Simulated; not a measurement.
# Bands by layer and vacuum level of the (100) face of K2S (18-atom slab)

Wanted: the bands by layer, the work function or ionisation potential, and valence spectra of the (100) face of K2S (18-atom slab).

Method: DFT, PBEsol, plane-wave PAW, default files, scalar-relativistic.

## Step 1: Starting point

It takes space group Fm-3m (No. 225, cubic). Conventional cell: a = 7.391 Å, b = 7.391 Å, c = 7.391 Å, α = 90.00°, β = 90.00°, γ = 90.00°. K has 4 S at 3.20 Å nearest. S has 8 K at 3.20 Å nearest. Farther neighbours and most contacts between anions are not listed.

## Step 2: The crystal that the slab is cut from

The crystal itself, as given and without relaxation, is the reference for what the surface changes.

input.yaml

```yaml
crystal:
  lattice:
    - [0.0, 3.6955, 3.6955]
    - [3.6955, 0.0, 3.6955]
    - [3.6955, 3.6955, 0.0]
  atoms:
    - { symbol: K, position: [0.75, 0.75, 0.75] }
    - { symbol: K, position: [0.25, 0.25, 0.25] }
    - { symbol: S, position: [0.0, 0.0, 0.0] }
kpoints:
  mp_grid: { grid: [6, 6, 6] }
scf:
  occupations: { method: fermi_dirac, width: 0.02 }
  n_extra_bands: 12
hamiltonian:
  xc: pbesol
  pseudopotentials: { kind: paw }
output:
  forces: true
  stress: true
  dos:
    projected: true
    de: 0.05
    e_range: [-30, 12]
    nscf_kmesh: { grid: [10, 10, 10] }
```

The run is started by

```console
dft run input.yaml --threads 4 --pin off --max-ram 14336MiB --backend cpu --events-out ev --progress --plain --runs-dir out
```

Numbers of over 12 decimals in the logs are rounded to 6 here.

Output:

```text
scf.n_extra_bands = 12 over 12 filled bands (N_el = 24.0): the run solves 24 bands
Engine: dft, aarch64-unknown-linux-gnu
Pseudopotentials: kind: paw
Pseudopotential: K, paw, valence charge 9, recommended cutoff 420 eV (normal), K.paw
Pseudopotential: S, paw, valence charge 6, recommended cutoff 420 eV (normal), S.paw
Functional definition: PBEsol
  exchange = pbesol_x
  correlation = pbesol_c
Crystal: 3 atoms, lattice volume = 100.937 Å³
Basis set: ecut = 420 eV, 1989 PW (Γ), exchange–correlation on 72×72×72 points (8 copies of the dense FFT grid, shifted against one another)
Bands: 24, of which v1, the nominal top of the filled ones, is band 12 counted from 1 (11 counted from 0)
Symmetry: 48 space group operations
Space group: Fm-3m (ITA 225), of the structure as read, at distance tolerance 4.7e-5 Å
k-points: 16 of 216
Non-local potential: K, projectors of the file, l = 0: 3, l = 1: 2, l = 2: 2
Non-local potential: S, projectors of the file, l = 0: 2, l = 1: 2, l = 2: 2
PAW form: soft (Blöchl's): semilocal exchange-correlation on the pseudo side does not see the compensation charge
PAW frozen core: K, regenerated for the run's functional, and the local potential with it (the file was generated under x = pbe(κ = 0.804, μ = 0.219515), c = pbe(β = 0.066725))
PAW frozen core: S, regenerated for the run's functional, and the local potential with it (the file was generated under x = pbe(κ = 0.804, μ = 0.219515), c = pbe(β = 0.066725))
PAW one-centre angular grid: K, 110 points (default); XC on 64 Gauss nodes
PAW one-centre angular grid: S, 110 points (default); XC on 64 Gauss nodes
Initial density: superposition of atomic densities (neutral atoms: chi_scale 0, normalization atom), corrected by the library's trained network
Initial wavefunctions: pseudopotential atomic-orbital guess
Functional: x = pbesol(κ = 0.804, μ = 0.123457), c = pbesol(β = 0.046)
SCF iter   1: F=—  HF=-3920.189639 eV  |F-HF|=—  |Δ(HF+E_count)|=         —  Δρ=2.60e-3  dr2=1.01e-2  ethr=1.77e-3  ⟨swp⟩=6.8  Hψ=2051  notcnv=0  defer=14
preconditioner: auto → none  [insulator: Δε(μ)=2.244 eV  Ē_g=16.025 eV  σ=0.020 eV  W_gap=1.00  n_scr=14 (ndim 8)  ℏωp=16.5 eV  f_vac=0.137  D(μ)=0.00/eV (n_scr^D=0)  ε∞_Penn≈2.1]
SCF iter   2: F=—  HF=-3920.186127 eV  |F-HF|=—  |Δ(HF+E_count)|=   3.51e-3  Δρ=9.22e-4  dr2=6.85e-4  ethr=4.20e-5  ⟨swp⟩=2.6  Hψ=756  notcnv=0  defer=76
SCF iter   3: F=—  HF=-3920.185961 eV  |F-HF|=—  |Δ(HF+E_count)|=   1.66e-4  Δρ=4.20e-4  dr2=1.31e-4  ethr=2.85e-6  ⟨swp⟩=2.7  Hψ=467  notcnv=0  defer=76
SCF iter   4: F=—  HF=-3920.185954 eV  |F-HF|=—  |Δ(HF+E_count)|=   7.69e-6  Δρ=1.85e-4  dr2=2.44e-5  ethr=5.44e-7  ⟨swp⟩=1.1  Hψ=309  notcnv=0  defer=76
SCF iter   5: F=—  HF=-3920.185937 eV  |F-HF|=—  |Δ(HF+E_count)|=   1.63e-5  Δρ=3.70e-5  dr2=9.42e-7  ethr=1.02e-7  ⟨swp⟩=2.5  Hψ=417  notcnv=0  defer=76
SCF iter   6: F=-3920.185938 eV  HF=-3920.185938 eV  |F-HF|=2.24e-9  |Δ(HF+E_count)|=   2.47e-7  Δρ=4.73e-6  dr2=2.51e-8  ethr=4.17e-10  ⟨swp⟩=9.4  Hψ=2008  notcnv=0
SCF 1 converged in 6 iterations: F = -3920.185938 eV  dr2 = 2.51e-8
  greatest PAW one-centre occupation: 0.987 electrons in one spin orbital (limit 2), on the K atom at site 1 (counted from 0), in its partial waves of l = 0
NSCF: frozen V_eff on 47 k-points
SCF converged after 6 iterations
Free energy (F): -3920.185938 eV
Harris-Foulkes:  -3920.185938 eV  (|F-HF|=2.24e-9)
Internal energy: -3920.185938 eV  (E = F + TS)
E sigma→0 (E₀):  -3920.185938 eV
Fermi energy:    3.729054 eV
--- Per-component energies (eV) ---
  E_band       = -226.264773
  E_kinetic    = 614.682095
  E_local      = -1371.341221  (includes V_loc(G=0)·N_el)
  E_nonlocal   = 55.664491
  E_hartree    = 477.031018
  E_xc         = -363.703259
  E_vxc        = -415.554720  (∫ρ·V_xc dr)
  E_paw        = -2107.767455  (= ΣΔE_a)
  E_vpaw       = -63.781006  (= ΣTr[D̂ρ^β])
  E_aug_tail   = -0.000005  (compensation charges beyond the density's cutoff)
  E_ewald      = -1225.029321
  E_core_change = 0.277720  (= ΣΔE_core)
  E_smearing   = -0.000000  (= −TS)
  E_closure    = 0.000000  (closes the sum)
  Σ components = -3920.185938   (vs F -3920.185938, Δ=0.00e0)
--- Forces (eV/Å), atoms counted from 1 ---
  atom   1  K      0.00000000    -0.00000000     0.00000000
  atom   2  K     -0.00000000    -0.00000000     0.00000000
  atom   3  S     -0.00000000     0.00000000    -0.00000000
  max |Σ_I F_I| component: 1.85e-17 eV/Å
--- Stress (GPa, compression-positive) ---
       -0.421835      -0.000000      -0.000000
        0.000000      -0.421835      -0.000000
       -0.000000      -0.000000      -0.421835
  P = ⅓ Tr σ = -0.4218 GPa (-4.218 kbar)
--- Band table (eV; the first three rows and the last of 16) ---
  k-point 0: bands = [... 8 lower, -7.0485, 2.3402, 2.3402, 2.3402, 4.8402, 7.9607, 7.9607, 10.0069, ... 8 higher]
  k-point 1: bands = [... 8 lower, -6.9917, 2.1583, 2.3736, 2.3736, 5.3961, 8.0031, 8.0031, 9.4291, ... 8 higher]
  k-point 2: bands = [... 8 lower, -6.8858, 1.9595, 2.4410, 2.4410, 6.4194, 8.1707, 8.1707, 8.4255, ... 8 higher]
  k-point 15: bands = [... 8 lower, -6.7874, 1.9629, 2.3462, 2.5341, 6.1190, 8.0045, 8.6040, 9.4198, ... 8 higher]
```

Elapsed: 2 s, on 4 threads of Arm Neoverse V1, shared host; peak memory 0.34 GiB.

This step gave:

| Quantity | Value |
| --- | --- |
| free energy | -3920.1859 eV |
| Fermi energy | 3.729 eV |
| symmetry operations | 48 |
| pressure | -0.4218 GPa |
| gap on the k-mesh | 2.294 eV |
| zero of energy | valence-band maximum |
| share of occupied states in no projected shell | 0.008 of the occupied states in the window |

This run's widths, added to any smearing of the DOS itself: Gaussian 0.2 eV, Lorentzian 0.05 eV plus 0.08 an eV of depth. Intensity against binding energy, zero at the valence-band maximum; values in % of the maximum within 13 eV:

```tsv
binding energy (eV)	21.2 eV	60 eV	400 eV	1486.7 eV	8047.8 eV
-1	0.366	0.467	0.416	0.393	0.384
0	68.8	68.7	43.6	33.3	18.2
1	2.11	2.29	1.62	1.41	1.34
2	0.207	0.383	0.442	0.469	0.569
3	0.0786	0.297	0.432	0.493	0.659
4	0.0413	0.324	0.510	0.605	0.864
5	0.0255	0.411	0.652	0.800	1.22
6	0.0173	0.582	0.892	1.14	1.91
7	0.0125	0.956	1.34	1.84	3.51
8	0.00943	2.12	2.48	3.91	9.03
9	-	11.2	9.45	19.2	56.4
10	-	7.94	8.63	14.4	35.6
11	-	5.91	11.9	12.9	13.6
12	-	22.3	51.2	51.4	36.7
13	-	30.0	68.9	69.0	48.6
14	-	6.13	13.9	14.0	10.3
```

The spectra weight each projected shell by its atomic cross section (Dirac–Hartree–Slater) and angular factor, for linear light with the analyser at 30° from the polarisation. Broadening, on top of any smearing of the DOS itself: a Gaussian of 0.2 eV and a Lorentzian of 0.05 eV plus 0.08 times the binding energy (full widths), Fermi edge at 20 K. Curves are cut 10 eV under the photon energy, above any shell that the free atom's threshold puts out of reach, or at the lower edge of the window: 8.4 eV at 21.2 eV, 14.4 eV at 60 eV, 14.4 eV at 400 eV, 14.4 eV at 1486.7 eV and 14.4 eV at 8047.8 eV. Dipole terms alone, which is rough above 3 keV; no background, satellites or final-state effects.

How the area divides among the shells (%):

```tsv
shell	21.2 eV	60 eV	400 eV	1486.7 eV	8047.8 eV
K 4s	0.4	0.5	0.2	0.6	1.9
K 3p	0.0	49.8	78.1	72.5	43.3
S 3s	0.0	16.4	7.7	17.0	50.1
S 3p	99.5	33.2	14.0	9.9	4.6
```

Cross sections used, in Mb an electron:

```tsv
shell	21.2 eV	60 eV	400 eV	1486.7 eV	8047.8 eV
K 4s	0.052	0.018	0.0011	9.0e-5	1.6e-6
K 3p	-	0.18	0.023	8.2e-4	3.4e-6
S 3s	-	0.19	0.013	9.8e-4	1.5e-5
S 3p	1.1	0.18	0.0092	2.5e-4	8.4e-7
```

(Continued in part 2 of 3.)

[Logs are printed without paths, hosts, clocks, repeated set-up lines and the standing remarks that a program may print on its own settings, such as how far it seeks lower states.]

[Hosts, paths, dates, database ids (printed as entryN), source tags and the programs' standing remarks are cut or masked in the printed files.]

[Maps of the electrostatic potential energy from the program leave out the sawtooth potential of an applied field or a dipole correction, so their vacuum need not be flat; work functions include it.]
